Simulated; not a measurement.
# YHO2 (P2_1/m): what size, symmetry and threads cost in G0W0, part 3 of 3

How does the cost of G0W0 grow with the cell? The test case is YHO2 (P2_1/m).

G0W0 on LDA, plane waves, PAW. Known limits of the many-body steps: not at the basis limit; no spin-orbit coupling; coarse k mesh.

So far. Step 10 (64 atoms (2×2×2 cells), 2×2×1 mesh): The gap on the mesh goes from 3.98 eV to 5.42 eV, a correction of +1.44 eV. Between the two edge states, bare exchange in place of the xc potential would open the gap by 10.01 eV, and correlation takes back 8.57 eV.

### Step 11. 128 atoms (2×4×2 cells), 2×1×1 mesh

Contents of input.yaml:

```yaml
crystal:
  lattice:
    - [8.6022981324, 0.0, 0.0]
    - [0.0, 14.53383116, 0.0]
    - [-3.8843368166, 0.0, 11.272302973]
  atoms:
    - { symbol: "Y", position: [0.1660077336, 0.1875, 0.3441220264] }
    - { symbol: "Y", position: [0.3339922664, 0.0625, 0.1558779736] }
    - { symbol: H, position: [0.0101404466, 0.0625, 0.4617840128] }
    - { symbol: H, position: [0.4898595534, 0.1875, 0.0382159872] }
    - { symbol: O, position: [0.1173016886, 0.0625, 0.2253763063] }
    - { symbol: O, position: [0.3826983114, 0.1875, 0.2746236937] }
    - { symbol: O, position: [0.1266963847, 0.0625, 0.4691983083] }
    - { symbol: O, position: [0.3733036153, 0.1875, 0.0308016917] }
    - { symbol: "Y", position: [0.1660077336, 0.1875, 0.8441220264] }
    - { symbol: "Y", position: [0.3339922664, 0.0625, 0.6558779736] }
    - { symbol: H, position: [0.0101404466, 0.0625, 0.9617840128] }
    - { symbol: H, position: [0.4898595534, 0.1875, 0.5382159872] }
    - { symbol: O, position: [0.1173016886, 0.0625, 0.7253763063] }
    - { symbol: O, position: [0.3826983114, 0.1875, 0.7746236937] }
    - { symbol: O, position: [0.1266963847, 0.0625, 0.9691983083] }
    - { symbol: O, position: [0.3733036153, 0.1875, 0.5308016917] }
    - { symbol: "Y", position: [0.1660077336, 0.4375, 0.3441220264] }
    - { symbol: "Y", position: [0.3339922664, 0.3125, 0.1558779736] }
    - { symbol: H, position: [0.0101404466, 0.3125, 0.4617840128] }
    - { symbol: H, position: [0.4898595534, 0.4375, 0.0382159872] }
    - { symbol: O, position: [0.1173016886, 0.3125, 0.2253763063] }
    - { symbol: O, position: [0.3826983114, 0.4375, 0.2746236937] }
    - { symbol: O, position: [0.1266963847, 0.3125, 0.4691983083] }
    - { symbol: O, position: [0.3733036153, 0.4375, 0.0308016917] }
    - { symbol: "Y", position: [0.1660077336, 0.4375, 0.8441220264] }
    - { symbol: "Y", position: [0.3339922664, 0.3125, 0.6558779736] }
    - { symbol: H, position: [0.0101404466, 0.3125, 0.9617840128] }
    - { symbol: H, position: [0.4898595534, 0.4375, 0.5382159872] }
    - { symbol: O, position: [0.1173016886, 0.3125, 0.7253763063] }
    - { symbol: O, position: [0.3826983114, 0.4375, 0.7746236937] }
    - { symbol: O, position: [0.1266963847, 0.3125, 0.9691983083] }
    - { symbol: O, position: [0.3733036153, 0.4375, 0.5308016917] }
    - { symbol: "Y", position: [0.1660077336, 0.6875, 0.3441220264] }
    - { symbol: "Y", position: [0.3339922664, 0.5625, 0.1558779736] }
    - { symbol: H, position: [0.0101404466, 0.5625, 0.4617840128] }
    - { symbol: H, position: [0.4898595534, 0.6875, 0.0382159872] }
    - { symbol: O, position: [0.1173016886, 0.5625, 0.2253763063] }
    - { symbol: O, position: [0.3826983114, 0.6875, 0.2746236937] }
    - { symbol: O, position: [0.1266963847, 0.5625, 0.4691983083] }
    - { symbol: O, position: [0.3733036153, 0.6875, 0.0308016917] }
    - { symbol: "Y", position: [0.1660077336, 0.6875, 0.8441220264] }
    - { symbol: "Y", position: [0.3339922664, 0.5625, 0.6558779736] }
    - { symbol: H, position: [0.0101404466, 0.5625, 0.9617840128] }
    - { symbol: H, position: [0.4898595534, 0.6875, 0.5382159872] }
    - { symbol: O, position: [0.1173016886, 0.5625, 0.7253763063] }
    - { symbol: O, position: [0.3826983114, 0.6875, 0.7746236937] }
    - { symbol: O, position: [0.1266963847, 0.5625, 0.9691983083] }
    - { symbol: O, position: [0.3733036153, 0.6875, 0.5308016917] }
    - { symbol: "Y", position: [0.1660077336, 0.9375, 0.3441220264] }
    - { symbol: "Y", position: [0.3339922664, 0.8125, 0.1558779736] }
    - { symbol: H, position: [0.0101404466, 0.8125, 0.4617840128] }
    - { symbol: H, position: [0.4898595534, 0.9375, 0.0382159872] }
    - { symbol: O, position: [0.1173016886, 0.8125, 0.2253763063] }
    - { symbol: O, position: [0.3826983114, 0.9375, 0.2746236937] }
    - { symbol: O, position: [0.1266963847, 0.8125, 0.4691983083] }
    - { symbol: O, position: [0.3733036153, 0.9375, 0.0308016917] }
    - { symbol: "Y", position: [0.1660077336, 0.9375, 0.8441220264] }
    - { symbol: "Y", position: [0.3339922664, 0.8125, 0.6558779736] }
    - { symbol: H, position: [0.0101404466, 0.8125, 0.9617840128] }
    - { symbol: H, position: [0.4898595534, 0.9375, 0.5382159872] }
    - { symbol: O, position: [0.1173016886, 0.8125, 0.7253763063] }
    - { symbol: O, position: [0.3826983114, 0.9375, 0.7746236937] }
    - { symbol: O, position: [0.1266963847, 0.8125, 0.9691983083] }
    - { symbol: O, position: [0.3733036153, 0.9375, 0.5308016917] }
    - { symbol: "Y", position: [0.6660077336, 0.1875, 0.3441220264] }
    - { symbol: "Y", position: [0.8339922664, 0.0625, 0.1558779736] }
    - { symbol: H, position: [0.5101404466, 0.0625, 0.4617840128] }
    - { symbol: H, position: [0.9898595534, 0.1875, 0.0382159872] }
    - { symbol: O, position: [0.6173016886, 0.0625, 0.2253763063] }
    - { symbol: O, position: [0.8826983114, 0.1875, 0.2746236937] }
    - { symbol: O, position: [0.6266963847, 0.0625, 0.4691983083] }
    - { symbol: O, position: [0.8733036153, 0.1875, 0.0308016917] }
    - { symbol: "Y", position: [0.6660077336, 0.1875, 0.8441220264] }
    - { symbol: "Y", position: [0.8339922664, 0.0625, 0.6558779736] }
    - { symbol: H, position: [0.5101404466, 0.0625, 0.9617840128] }
    - { symbol: H, position: [0.9898595534, 0.1875, 0.5382159872] }
    - { symbol: O, position: [0.6173016886, 0.0625, 0.7253763063] }
    - { symbol: O, position: [0.8826983114, 0.1875, 0.7746236937] }
    - { symbol: O, position: [0.6266963847, 0.0625, 0.9691983083] }
    - { symbol: O, position: [0.8733036153, 0.1875, 0.5308016917] }
    - { symbol: "Y", position: [0.6660077336, 0.4375, 0.3441220264] }
    - { symbol: "Y", position: [0.8339922664, 0.3125, 0.1558779736] }
    - { symbol: H, position: [0.5101404466, 0.3125, 0.4617840128] }
    - { symbol: H, position: [0.9898595534, 0.4375, 0.0382159872] }
    - { symbol: O, position: [0.6173016886, 0.3125, 0.2253763063] }
    - { symbol: O, position: [0.8826983114, 0.4375, 0.2746236937] }
    - { symbol: O, position: [0.6266963847, 0.3125, 0.4691983083] }
    - { symbol: O, position: [0.8733036153, 0.4375, 0.0308016917] }
    - { symbol: "Y", position: [0.6660077336, 0.4375, 0.8441220264] }
    - { symbol: "Y", position: [0.8339922664, 0.3125, 0.6558779736] }
    - { symbol: H, position: [0.5101404466, 0.3125, 0.9617840128] }
    - { symbol: H, position: [0.9898595534, 0.4375, 0.5382159872] }
    - { symbol: O, position: [0.6173016886, 0.3125, 0.7253763063] }
    - { symbol: O, position: [0.8826983114, 0.4375, 0.7746236937] }
    - { symbol: O, position: [0.6266963847, 0.3125, 0.9691983083] }
    - { symbol: O, position: [0.8733036153, 0.4375, 0.5308016917] }
    - { symbol: "Y", position: [0.6660077336, 0.6875, 0.3441220264] }
    - { symbol: "Y", position: [0.8339922664, 0.5625, 0.1558779736] }
    - { symbol: H, position: [0.5101404466, 0.5625, 0.4617840128] }
    - { symbol: H, position: [0.9898595534, 0.6875, 0.0382159872] }
    - { symbol: O, position: [0.6173016886, 0.5625, 0.2253763063] }
    - { symbol: O, position: [0.8826983114, 0.6875, 0.2746236937] }
    - { symbol: O, position: [0.6266963847, 0.5625, 0.4691983083] }
    - { symbol: O, position: [0.8733036153, 0.6875, 0.0308016917] }
    - { symbol: "Y", position: [0.6660077336, 0.6875, 0.8441220264] }
    - { symbol: "Y", position: [0.8339922664, 0.5625, 0.6558779736] }
    - { symbol: H, position: [0.5101404466, 0.5625, 0.9617840128] }
    - { symbol: H, position: [0.9898595534, 0.6875, 0.5382159872] }
    - { symbol: O, position: [0.6173016886, 0.5625, 0.7253763063] }
    - { symbol: O, position: [0.8826983114, 0.6875, 0.7746236937] }
    - { symbol: O, position: [0.6266963847, 0.5625, 0.9691983083] }
    - { symbol: O, position: [0.8733036153, 0.6875, 0.5308016917] }
    - { symbol: "Y", position: [0.6660077336, 0.9375, 0.3441220264] }
    - { symbol: "Y", position: [0.8339922664, 0.8125, 0.1558779736] }
    - { symbol: H, position: [0.5101404466, 0.8125, 0.4617840128] }
    - { symbol: H, position: [0.9898595534, 0.9375, 0.0382159872] }
    - { symbol: O, position: [0.6173016886, 0.8125, 0.2253763063] }
    - { symbol: O, position: [0.8826983114, 0.9375, 0.2746236937] }
    - { symbol: O, position: [0.6266963847, 0.8125, 0.4691983083] }
    - { symbol: O, position: [0.8733036153, 0.9375, 0.0308016917] }
    - { symbol: "Y", position: [0.6660077336, 0.9375, 0.8441220264] }
    - { symbol: "Y", position: [0.8339922664, 0.8125, 0.6558779736] }
    - { symbol: H, position: [0.5101404466, 0.8125, 0.9617840128] }
    - { symbol: H, position: [0.9898595534, 0.9375, 0.5382159872] }
    - { symbol: O, position: [0.6173016886, 0.8125, 0.7253763063] }
    - { symbol: O, position: [0.8826983114, 0.9375, 0.7746236937] }
    - { symbol: O, position: [0.6266963847, 0.8125, 0.9691983083] }
    - { symbol: O, position: [0.8733036153, 0.9375, 0.5308016917] }
kpoints:
  mp_grid: { grid: [2, 1, 1] }
hamiltonian:
  xc: lda
scf:
  occupations: { method: fixed }
gw:
  n_empty_bands: 1472
  ecut_chi: 60.0
  qp_bands: [v1, c1]
  qp_kpoints: band_edges
  screening: { model: contour_deformation }
```

Started as:

```
$ dft run input.yaml --threads 16 --pin off --max-ram 36864MiB --backend cpu --events-out ev --progress --plain --runs-dir out
```

Numbers of over 12 decimals in the logs are rounded to 6 here.

What it wrote:

```text
[...]
Crystal: 128 atoms, lattice volume = 1409.312 Å³
Basis set: ecut = 420 eV, 27545 PW (Γ)
Bands: 512, of which v1, the nominal top of the filled ones, is band 384 counted from 1 (383 counted from 0)
Symmetry: 64 space group operations
[...]
k-points: 2
[...]
k-point 1: bands = [... 380 lower, 6.8009, 6.8009, 6.8009, 6.8009, 11.8595, 11.8595, 11.8804, 11.8804, ... 124 higher]
[...]
0   384      7.1684   -26.0781     4.7141   -21.0898  0.7704     6.8933     6.8941  root
     0   385     11.1475    -7.1120    -3.8550   -12.1370  0.8408    12.3288    12.3176  root
     1   384      6.8009   -25.6701     4.7731   -20.5207  0.7669     6.4228     6.4246  root
     1   385     11.8595    -7.9233    -3.9076   -13.2751  0.8312    13.3229    13.3037  root
[key lines of the parts left out:]
SCF converged after 8 iterations
Free energy (F): -156084.074370 eV
Fermi energy:    7.168377 eV
```

Run time: 9.3 min. Hardware: 16 threads of Arm Neoverse V2, shared host; peak memory 24 GiB.

Numbers from this step:

```yaml
bands_summed: 1856
rpa_eps_infinity_on_this_mesh_eigenvalues: 3.581, 3.786, 3.851
plane_waves_in_the_screening_matrix: 1499
g0w0_gap_on_the_mesh: 5.423 eV
k_of_the_valence_top: 0, 0, 0
k_of_the_conduction_bottom: 0, 0, 0
starting_gap_on_the_mesh: 3.979 eV
least_direct_g0w0_gap_on_the_computed_points: 5.423 eV
```

The gap on the mesh goes from 3.98 eV to 5.42 eV, a correction of +1.44 eV. Between the two edge states, bare exchange in place of the xc potential would open the gap by 10.01 eV, and correlation takes back 8.57 eV.

### Step 12. The runs together

A supercell on the folded mesh samples the same points as the primitive cell, so the gap should stay. Times are wall times on shared hardware, named with each run.

```tsv
run	mesh	irreducible k	bands	screening plane waves	threads	gap (eV)	time	CPU time	host memory (GiB)
8 atoms (1×1×1 cells)	4×4×2	18	116	93	16	5.423	5.6 s	62 s	0.91
no symmetry	4×4×2	20	116	93	16	5.423	9.1 s	1.7 min	1.3
1 thread	4×4×2	18	116	93	1	5.423	41 s	41 s	0.36
2 threads	4×4×2	18	116	93	2	5.423	21 s	42 s	0.39
4 threads	4×4×2	18	116	93	4	5.423	12 s	44 s	0.46
8 threads	4×4×2	18	116	93	8	5.423	7 s	48 s	0.60
16 atoms (1×2×1 cells)	4×2×2	12	232	181	16	5.423	17 s	3.8 min	2.1
32 atoms (2×2×1 cells)	2×2×2	8	464	369	16	5.423	61 s	14 min	5.0
64 atoms (2×2×2 cells)	2×2×1	4	928	749	16	5.423	2.6 min	38 min	12
128 atoms (2×4×2 cells)	2×1×1	2	1856	1499	16	5.423	9.3 min	2.1 h	24
```

### Step 13. Outcome

| Quantity | Value |
| --- | --- |
| 8 atoms (1×1×1 cells) | 5.6 s, gap 5.42 eV |
| no symmetry | 9.1 s, gap 5.42 eV |
| 1 thread | 41 s, gap 5.42 eV |
| 2 threads | 21 s, gap 5.42 eV |
| 4 threads | 12 s, gap 5.42 eV |
| 8 threads | 7 s, gap 5.42 eV |
| 16 atoms (1×2×1 cells) | 17 s, gap 5.42 eV |
| 32 atoms (2×2×1 cells) | 61 s, gap 5.42 eV |
| 64 atoms (2×2×2 cells) | 2.6 min, gap 5.42 eV |
| 128 atoms (2×4×2 cells) | 9.3 min, gap 5.42 eV |

**Reading.** From 8 to 128 atoms the gap stays within 0.000 eV, while the time grows 99-fold. Over the last step it grows as about the power 1.8 of the size; fewer k points offset part of the fourth-power cost of the screening. Without symmetry the mesh holds 20 points in place of 18, the time changes by less than twofold and the gap changes by +0.000 eV. Going from 1 to 16 threads speeds the run 7.3-fold, an efficiency of about 45 %. The host was shared, so single times are good to a factor of about two.

[Paths, hosts, dates, memory and timing lines, banners, echoed tables and standing remarks are left out of the program output.]

[Logs are printed without paths, hosts, clocks, repeated set-up lines and the standing remarks that a program may print on its own settings, such as how far it seeks lower states.]

[Runs of the session that timed out or met a known fault of the program may be left out.]

[Cells called generated may have been cut or substituted from an entry of the Crystallography Open Database or the Materials Project.]

[Hosts, paths, dates, database ids (printed as entryN), source tags and the programs' standing remarks are cut or masked in the printed files.]
